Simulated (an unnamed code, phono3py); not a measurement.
# Te2Mo (P6_3/mmc): thermal conductivity with phono3py, part 5 of 6

Aim: with force constants in hand, see how mesh, solver, isotopes and boundaries change the conductivity of Te2Mo.

The unnamed code and phono3py 4.10.0; DFT PBE, scalar-relativistic, plane waves, PAW (the session's first sound run).

So far, κ at 300 K (W/m/K): step 3 (relaxation-time solution) 21.6; step 16 (solver LBTE) 23.9; step 17 (solver RTA with coherences (SMM19)) 21.6; step 18 (delta function Gaussian, sigma 0.03 THz) 22.1; step 19 (delta function Gaussian, sigma 0.05 THz) 21.3.

### 21. Without the dipole term, third order supercell 4×4×1, supercell 4×4×1

Level of this step: DFT PBE, scalar-relativistic, plane waves, PAW; phono3py on the unnamed code's force constants (phono3py).

Dropping the dipole term tests how much its part of the interpolation matters for κ.

The input, phono3py.yaml:

```yaml
phono3py:
  version: "4.10.0"
  frequency_unit_conversion_factor: 15.633302
  symmetry_tolerance: 1.00000e-05

physical_unit:
  atomic_mass: "AMU"
  length: "angstrom"

space_group:
  type: "P6_3/mmc"
  number: 194
  Hall_symbol: "-P 6c 2c"

primitive_matrix:
- [  1.000000000000000,  0.000000000000000,  0.000000000000000 ]
- [  0.000000000000000,  1.000000000000000,  0.000000000000000 ]
- [  0.000000000000000,  0.000000000000000,  1.000000000000000 ]

supercell_matrix:
- [   4,   0,   0 ]
- [   0,   4,   0 ]
- [   0,   0,   1 ]

# [primitive_cell block left out]
unit_cell:
  lattice:
  - [     3.556648989901349,     0.000000000028868,     0.000000000000000 ] # a
  - [    -1.778324494975674,     3.080148377584398,     0.000000000000000 ] # b
  - [     0.000000000000000,     0.000000000000000,    15.341974661600000 ] # c
  points:
  - symbol: Te # 1
    coordinates: [  0.333333333333333,  0.666666666666667,  0.632146361100000 ]
    mass: 127.600000
    reduced_to: 1
  - symbol: Te # 2
    coordinates: [  0.666666666666667,  0.333333333333333,  0.132146361100000 ]
    mass: 127.600000
    reduced_to: 2
  - symbol: Te # 3
    coordinates: [  0.333333333333333,  0.666666666666667,  0.867853638900000 ]
    mass: 127.600000
    reduced_to: 3
  - symbol: Te # 4
    coordinates: [  0.666666666666667,  0.333333333333333,  0.367853638900000 ]
    mass: 127.600000
    reduced_to: 4
  - symbol: Mo # 5
    coordinates: [  0.333333333333333,  0.666666666666667,  0.250000000000000 ]
    mass: 95.950000
    reduced_to: 5
  - symbol: Mo # 6
    coordinates: [  0.666666666666667,  0.333333333333333,  0.750000000000000 ]
    mass: 95.950000
    reduced_to: 6

# [supercell block left out]
phonon_supercell_matrix:
- [   4,   0,   0 ]
- [   0,   4,   0 ]
- [   0,   0,   1 ]

# [phonon_primitive_cell block left out]
# [phonon_supercell block left out]
nac:
  born_effective_charge:
  - # 1 (Te)
    - [  1.593766781241080,  0.000000000000000,  0.000000000000000 ]
    - [  0.000000000000000,  1.593766781241080,  0.000000000000000 ]
    - [  0.000000000000000,  0.000000000000000,  0.495412157927283 ]
  - # 2 (Te)
    - [  1.593766781241080,  0.000000000000000,  0.000000000000000 ]
    - [  0.000000000000000,  1.593766781241080,  0.000000000000000 ]
    - [  0.000000000000000,  0.000000000000000,  0.495412157927283 ]
  - # 3 (Te)
    - [  1.593766781241080,  0.000000000000000,  0.000000000000000 ]
    - [  0.000000000000000,  1.593766781241080,  0.000000000000000 ]
    - [  0.000000000000000,  0.000000000000000,  0.495412157927283 ]
  - # 4 (Te)
    - [  1.593766781241080,  0.000000000000000,  0.000000000000000 ]
    - [  0.000000000000000,  1.593766781241080,  0.000000000000000 ]
    - [  0.000000000000000,  0.000000000000000,  0.495412157927283 ]
  - # 5 (Mo)
    - [ -3.187533562482160,  0.000000000000000,  0.000000000000000 ]
    - [  0.000000000000000, -3.187533562482161,  0.000000000000000 ]
    - [  0.000000000000000,  0.000000000000000, -0.990824315854567 ]
  - # 6 (Mo)
    - [ -3.187533562482161,  0.000000000000000,  0.000000000000000 ]
    - [  0.000000000000000, -3.187533562482160,  0.000000000000000 ]
    - [  0.000000000000000,  0.000000000000000, -0.990824315854567 ]
  dielectric_constant:
    - [ 18.296303309025134, -0.000000000000002,  0.000000000000000 ]
    - [ -0.000000000000002, 18.296303309025134,  0.000000000000000 ]
    - [  0.000000000000000,  0.000000000000000,  6.338478002222574 ]
  unit_conversion_factor: 14.399645
```

On the command line:

```console
> phono3py phono3py.yaml --mesh 17 17 3 --br --isotope --nonac --ts 100 300 600
```

Output:

```text
Rust backend (phonors) using rayon (8 threads).
Running in phono3py.load mode.
Spglib version 2.8.0
----------------------------- General settings -----------------------------
Run mode: conductivity-RTA
HDF5 data compression filter: gzip
Crystal structure was read from "phono3py.yaml".
Supercell (dim): [4 4 1]
Phonon supercell (dim-fc2): [4 4 1]
Primitive matrix:
  [1. 0. 0.]
  [0. 1. 0.]
  [0. 0. 1.]
Spacegroup: P6_3/mmc (194)
Use -v option to watch primitive cell, unit cell, and supercell structures.
fc3 was read from "fc3.hdf5".
fc2 was read from "fc2.hdf5".
----------------------------- Force constants ------------------------------
Max drift of fc3: -0.00000400 (yyy) -0.00000400 (yyy) -0.00000400 (yyy)
Max drift of fc2: -0.00000500 (xx) -0.00000500 (xx)
--------------------------- Calculation settings ---------------------------
BZ integration: Tetrahedron-method
Temperature:  100.0  300.0  600.0
Cutoff frequency: 0.01
Mesh sampling: [ 17 17 3 ]
Generating grid system ... [ 17 17 3 ]
fc3-r2q-transformation over three atoms: True
--------------------------- Phonon calculations ----------------------------
Running harmonic phonon calculations...
-------------------- Lattice thermal conductivity (RTA) --------------------
Running heat capacity calculations...
Running velocity calculations...
Running isotope scattering calculations with tetrahedron method...
======================= Grid point 0 (1/66) =======================
q-point: ( 0.00  0.00  0.00)
Boundary mean free path (millimeter): 1000.000
Mass variance parameters: 2.84e-04 2.84e-04 2.84e-04 2.84e-04 5.98e-04 5.98e-04
Number of triplets: 66
Frequency     group velocity (x, y, z)     |gv|
  -0.002   (   0.000    0.000    0.000)    0.000
  -0.002   (   0.000    0.000    0.000)    0.000
  -0.001   (   0.000    0.000    0.000)    0.000
   0.318   (   0.000    0.000    0.000)    0.000
   0.318   (   0.000    0.000    0.000)    0.000
   0.328   (   0.000    0.000    0.000)    0.000
   3.416   (   0.000    0.000    0.000)    0.000
   3.416   (   0.000    0.000    0.000)    0.000
   3.425   (   0.000    0.000    0.000)    0.000
   3.425   (   0.000    0.000    0.000)    0.000
   5.028   (   0.000    0.000    0.000)    0.000
   5.030   (   0.000    0.000    0.000)    0.000
   6.869   (   0.000    0.000    0.000)    0.000
   6.869   (   0.000    0.000    0.000)    0.000
   6.872   (   0.000    0.000    0.000)    0.000
   6.872   (   0.000    0.000    0.000)    0.000
[...]
======================= Grid point 1 (2/66) =======================
q-point: ( 0.06  0.00  0.00)
Boundary mean free path (millimeter): 1000.000
Mass variance parameters: 2.84e-04 2.84e-04 2.84e-04 2.84e-04 5.98e-04 5.98e-04
Number of triplets: 162
Frequency     group velocity (x, y, z)     |gv|
[...]
[63 grid points left out]
======================= Grid point 400 (66/66) =======================
q-point: ( 0.35  0.29  0.33)
Boundary mean free path (millimeter): 1000.000
Mass variance parameters: 2.84e-04 2.84e-04 2.84e-04 2.84e-04 5.98e-04 5.98e-04
Number of triplets: 234
Frequency     group velocity (x, y, z)     |gv|
[...]
4.381   (   1.367   -2.368    0.055)    2.735
   4.382   (   1.392   -2.412    0.001)    2.785
   6.451   (   0.572   -0.991    0.026)    1.145
   6.451   (   0.601   -1.040   -0.031)    1.202
   7.290   (   0.535   -0.926    0.037)    1.070
   7.291   (   0.570   -0.987   -0.033)    1.141
   7.356   (  -0.586    1.015    0.182)    1.186
   7.361   (  -0.592    1.025   -0.181)    1.197
=================== End of collection of collisions ===================
----------- Thermal conductivity (W/m-k) with tetrahedron method -----------
#  T(K)        xx         yy         zz         yz         xz         xy
  100.0      95.572     95.572      2.285      0.000     -0.000     -0.000
  300.0      30.542     30.542      0.750      0.000     -0.000     -0.000
  600.0      15.404     15.404      0.375      0.000     -0.000     -0.000

Thermal conductivity related properties were written into
"kappa-m17173.hdf5".
Summary of calculation was written in "phono3py.yaml".
```

It took 16 s on 8 threads of Intel Xeon at 2.70GHz, shared host; peak memory 0.1 GiB; 1.9 min of CPU time.

This step gave:

- κ at 300 K: 20.61 W/m/K
- κ xx, yy, zz at 300 K: 30.54, 30.54, 0.75 W/m/K

W/m/K. Kappa, by row:

```csv
T (K),xx,yy,zz,yz,xz,xy
100,95.57,95.57,2.285,0,0,0
300,30.54,30.54,0.75,0,0,0
600,15.4,15.4,0.3754,0,0,0
```

κ at 300 K goes from 21.6 to 20.6 W/(m K). Only the interpolation between the solved wavevectors changes, and the fewer these are, the more it matters.

### 22. A changed mass, third order supercell 4×4×1, supercell 4×4×1

Changing one mass at fixed force constants separates the effect of mass from that of bonding.

phono3py.yaml is that of step 21.

On the command line:

```console
> phono3py phono3py.yaml --mesh 17 17 3 --br --mass 127.600 127.600 127.600 127.600 191.900 191.900 --ts 100 300 600
```

Output:

```text
[banner, memory and clock lines left out]
Rust backend (phonors) using rayon (8 threads).
Running in phono3py.load mode.
Spglib version 2.8.0
----------------------------- General settings -----------------------------
Run mode: conductivity-RTA
HDF5 data compression filter: gzip
Crystal structure was read from "phono3py.yaml".
Supercell (dim): [4 4 1]
Phonon supercell (dim-fc2): [4 4 1]
Primitive matrix:
  [1. 0. 0.]
  [0. 1. 0.]
  [0. 0. 1.]
Spacegroup: P6_3/mmc (194)
Use -v option to watch primitive cell, unit cell, and supercell structures.
NAC parameters were read from "phono3py.yaml".
fc3 was read from "fc3.hdf5".
fc2 was read from "fc2.hdf5".
----------------------------- Force constants ------------------------------
Max drift of fc3: -0.00000400 (yyy) -0.00000400 (yyy) -0.00000400 (yyy)
Max drift of fc2: -0.00000500 (xx) -0.00000500 (xx)
--------------------------- Calculation settings ---------------------------
Non-analytical term correction (NAC): True
NAC unit conversion factor:  14.39964
BZ integration: Tetrahedron-method
Temperature:  100.0  300.0  600.0
Cutoff frequency: 0.01
Mesh sampling: [ 17 17 3 ]
Generating grid system ... [ 17 17 3 ]
fc3-r2q-transformation over three atoms: True
--------------------------- Phonon calculations ----------------------------
  PRB 50, 13035(R) (1994), PRB 55, 10355 (1997)
  G-cutoff distance: 0.75, Number of G-points: 305, Lambda: 0.30
Running harmonic phonon calculations...
-------------------- Lattice thermal conductivity (RTA) --------------------
Running heat capacity calculations...
Running velocity calculations...
======================= Grid point 0 (1/66) =======================
q-point: ( 0.00  0.00  0.00)
Boundary mean free path (millimeter): 1000.000
Number of triplets: 66
Frequency     group velocity (x, y, z)     |gv|
  -0.002   (   0.000    0.000    0.000)    0.000
  -0.002   (   0.000    0.000    0.000)    0.000
  -0.001   (   0.000    0.000    0.000)    0.000
   0.282   (   0.000    0.000    0.000)    0.000
   0.282   (   0.000    0.000    0.000)    0.000
   0.291   (   0.000    0.000    0.000)    0.000
   3.416   (   0.000    0.000    0.000)    0.000
   3.416   (   0.000    0.000    0.000)    0.000
   3.425   (   0.000    0.000    0.000)    0.000
   3.425   (   0.000    0.000    0.000)    0.000
   5.028   (   0.000    0.000    0.000)    0.000
   5.030   (   0.000    0.000    0.000)    0.000
   5.481   (   0.000    0.000    0.000)    0.000
   5.481   (   0.000    0.000    0.000)    0.000
   5.482   (   0.000    0.000    0.000)    0.000
   5.482   (   0.000    0.000    0.000)    0.000
[...]
======================= Grid point 1 (2/66) =======================
q-point: ( 0.06  0.00  0.00)
Boundary mean free path (millimeter): 1000.000
Number of triplets: 162
Frequency     group velocity (x, y, z)     |gv|
[...]
[63 grid points left out]
======================= Grid point 400 (66/66) =======================
q-point: ( 0.35  0.29  0.33)
Boundary mean free path (millimeter): 1000.000
Number of triplets: 234
Frequency     group velocity (x, y, z)     |gv|
[...]
4.388   (   1.228   -2.127    0.048)    2.457
   4.389   (   1.243   -2.152    0.019)    2.485
   5.507   (  -0.048    0.082    0.013)    0.096
   5.507   (  -0.032    0.055   -0.014)    0.065
   5.668   (  -0.195    0.338    0.170)    0.425
   5.673   (  -0.199    0.344   -0.169)    0.432
   5.676   (   0.570   -0.988    0.018)    1.141
   5.676   (   0.588   -1.018   -0.016)    1.176
=================== End of collection of collisions ===================
----------- Thermal conductivity (W/m-k) with tetrahedron method -----------
#  T(K)        xx         yy         zz         yz         xz         xy
  100.0      90.881     90.881      2.022      0.000      0.000     -0.000
  300.0      26.598     26.598      0.661      0.000      0.000     -0.000
  600.0      13.124     13.124      0.330      0.000      0.000     -0.000

Thermal conductivity related properties were written into
"kappa-m17173.hdf5".
Summary of calculation was written in "phono3py.yaml".
```

It took 13 s on 8 threads; peak memory 0.1 GiB; 92 s of CPU time.

Numbers from this step:

- κ at 300 K: 17.95 W/m/K
- κ xx, yy, zz at 300 K: 26.6, 26.6, 0.6607 W/m/K

W/m/K. Kappa, by row:

```csv
T (K),xx,yy,zz,yz,xz,xy
100,90.88,90.88,2.022,0,0,0
300,26.6,26.6,0.6607,0,0,0
600,13.12,13.12,0.3297,0,0,0
```

Without isotope scattering in either run, κ at 300 K goes from 22.7 to 17.9 W/(m K).

### 23. Mass disorder, third order supercell 4×4×1, supercell 4×4×1

A typed mass variance takes the place of the natural one on the sites of one element, as a model of more or less disorder.

phono3py.yaml is that of step 22.

On the command line:

```console
> phono3py phono3py.yaml --mesh 17 17 3 --br --isotope --mv 0.0002839 0.0002839 0.0002839 0.0002839 0.1 0.1 --ts 100 150 200 300 400 500 600 800
```

Output:

```text
[banner, memory and clock lines left out]
Rust backend (phonors) using rayon (8 threads).
Running in phono3py.load mode.
Spglib version 2.8.0
----------------------------- General settings -----------------------------
Run mode: conductivity-RTA
HDF5 data compression filter: gzip
Crystal structure was read from "phono3py.yaml".
Supercell (dim): [4 4 1]
Phonon supercell (dim-fc2): [4 4 1]
Primitive matrix:
  [1. 0. 0.]
  [0. 1. 0.]
  [0. 0. 1.]
Spacegroup: P6_3/mmc (194)
Use -v option to watch primitive cell, unit cell, and supercell structures.
NAC parameters were read from "phono3py.yaml".
fc3 was read from "fc3.hdf5".
fc2 was read from "fc2.hdf5".
----------------------------- Force constants ------------------------------
Max drift of fc3: -0.00000400 (yyy) -0.00000400 (yyy) -0.00000400 (yyy)
Max drift of fc2: -0.00000500 (xx) -0.00000500 (xx)
--------------------------- Calculation settings ---------------------------
Non-analytical term correction (NAC): True
NAC unit conversion factor:  14.39964
BZ integration: Tetrahedron-method
Temperature:  100.0  150.0  200.0  300.0  400.0 ... 800.0
Cutoff frequency: 0.01
Mesh sampling: [ 17 17 3 ]
Generating grid system ... [ 17 17 3 ]
fc3-r2q-transformation over three atoms: True
--------------------------- Phonon calculations ----------------------------
  PRB 50, 13035(R) (1994), PRB 55, 10355 (1997)
  G-cutoff distance: 0.75, Number of G-points: 305, Lambda: 0.30
Running harmonic phonon calculations...
-------------------- Lattice thermal conductivity (RTA) --------------------
Running heat capacity calculations...
Running velocity calculations...
Running isotope scattering calculations with tetrahedron method...
======================= Grid point 0 (1/66) =======================
q-point: ( 0.00  0.00  0.00)
Boundary mean free path (millimeter): 1000.000
Mass variance parameters: 2.84e-04 2.84e-04 2.84e-04 2.84e-04 1.00e-01 1.00e-01
Number of triplets: 66
Frequency     group velocity (x, y, z)     |gv|
  -0.002   (   0.000    0.000    0.000)    0.000
  -0.002   (   0.000    0.000    0.000)    0.000
  -0.001   (   0.000    0.000    0.000)    0.000
   0.318   (   0.000    0.000    0.000)    0.000
   0.318   (   0.000    0.000    0.000)    0.000
   0.328   (   0.000    0.000    0.000)    0.000
   3.416   (   0.000    0.000    0.000)    0.000
   3.416   (   0.000    0.000    0.000)    0.000
   3.425   (   0.000    0.000    0.000)    0.000
   3.425   (   0.000    0.000    0.000)    0.000
   5.028   (   0.000    0.000    0.000)    0.000
   5.030   (   0.000    0.000    0.000)    0.000
   6.869   (   0.000    0.000    0.000)    0.000
   6.869   (   0.000    0.000    0.000)    0.000
   6.872   (   0.000    0.000    0.000)    0.000
   6.872   (   0.000    0.000    0.000)    0.000
[...]
======================= Grid point 1 (2/66) =======================
q-point: ( 0.06  0.00  0.00)
Boundary mean free path (millimeter): 1000.000
Mass variance parameters: 2.84e-04 2.84e-04 2.84e-04 2.84e-04 1.00e-01 1.00e-01
Number of triplets: 162
Frequency     group velocity (x, y, z)     |gv|
[...]
[63 grid points left out]
======================= Grid point 400 (66/66) =======================
q-point: ( 0.35  0.29  0.33)
Boundary mean free path (millimeter): 1000.000
Mass variance parameters: 2.84e-04 2.84e-04 2.84e-04 2.84e-04 1.00e-01 1.00e-01
Number of triplets: 234
Frequency     group velocity (x, y, z)     |gv|
[...]
4.390   (   1.379   -2.389    0.055)    2.759
   4.391   (   1.406   -2.436    0.005)    2.812
   6.460   (   0.555   -0.960    0.019)    1.109
   6.461   (   0.575   -0.995   -0.021)    1.149
   7.282   (   0.590   -1.022   -0.001)    1.181
   7.282   (   0.588   -1.018    0.003)    1.176
   7.371   (  -0.655    1.134    0.177)    1.322
   7.375   (  -0.659    1.141   -0.177)    1.329
=================== End of collection of collisions ===================
----------- Thermal conductivity (W/m-k) with tetrahedron method -----------
#  T(K)        xx         yy         zz         yz         xz         xy
  100.0      27.894     27.894      1.823     -0.000     -0.000     -0.000
  150.0      23.016     23.016      1.259     -0.000     -0.000     -0.000
  200.0      19.763     19.763      0.965     -0.000     -0.000     -0.000
  300.0      15.650     15.650      0.661     -0.000     -0.000     -0.000
  400.0      13.088     13.088      0.503     -0.000     -0.000     -0.000
  500.0      11.307     11.307      0.407     -0.000     -0.000     -0.000
  600.0       9.983      9.983      0.342     -0.000     -0.000     -0.000
  800.0       8.129      8.129      0.260     -0.000     -0.000     -0.000

Thermal conductivity related properties were written into
"kappa-m17173.hdf5".
Summary of calculation was written in "phono3py.yaml".
```

Elapsed: 14 s, on 8 threads; peak memory 0.1 GiB; 99 s of CPU time.

Numbers from this step:

```
κ at 300 K            : 10.65 W/m/K
κ xx, yy, zz at 300 K : 15.65, 15.65, 0.6606 W/m/K
```

W/m/K. Kappa, by row:

```csv
T (K),xx,yy,zz,yz,xz,xy
100,27.89,27.89,1.823,0,0,0
150,23.02,23.02,1.259,0,0,0
200,19.76,19.76,0.9651,0,0,0
300,15.65,15.65,0.6606,0,0,0
400,13.09,13.09,0.5035,0,0,0
500,11.31,11.31,0.4072,0,0,0
600,9.983,9.983,0.3422,0,0,0
800,8.129,8.129,0.2596,0,0,0
```

κ at 300 K goes from 21.6 in the base run to 10.7 W/(m K).

(Continued in part 6 of 6.)

[Logs are printed without paths, hosts, clocks, repeated set-up lines and the standing remarks that a program may print on its own settings, such as how far it seeks lower states.]

[Hosts, paths, dates, database ids (printed as entryN), source tags and the programs' standing remarks are cut or masked in the printed files.]

[A step with changed settings may run another functional than the one named; its input shows which.]

[Pressures of single members of a volume series are the stress at the run's cutoff; with an incomplete basis they can lie off −dE/dV of the same runs, and they are not shown converged.]
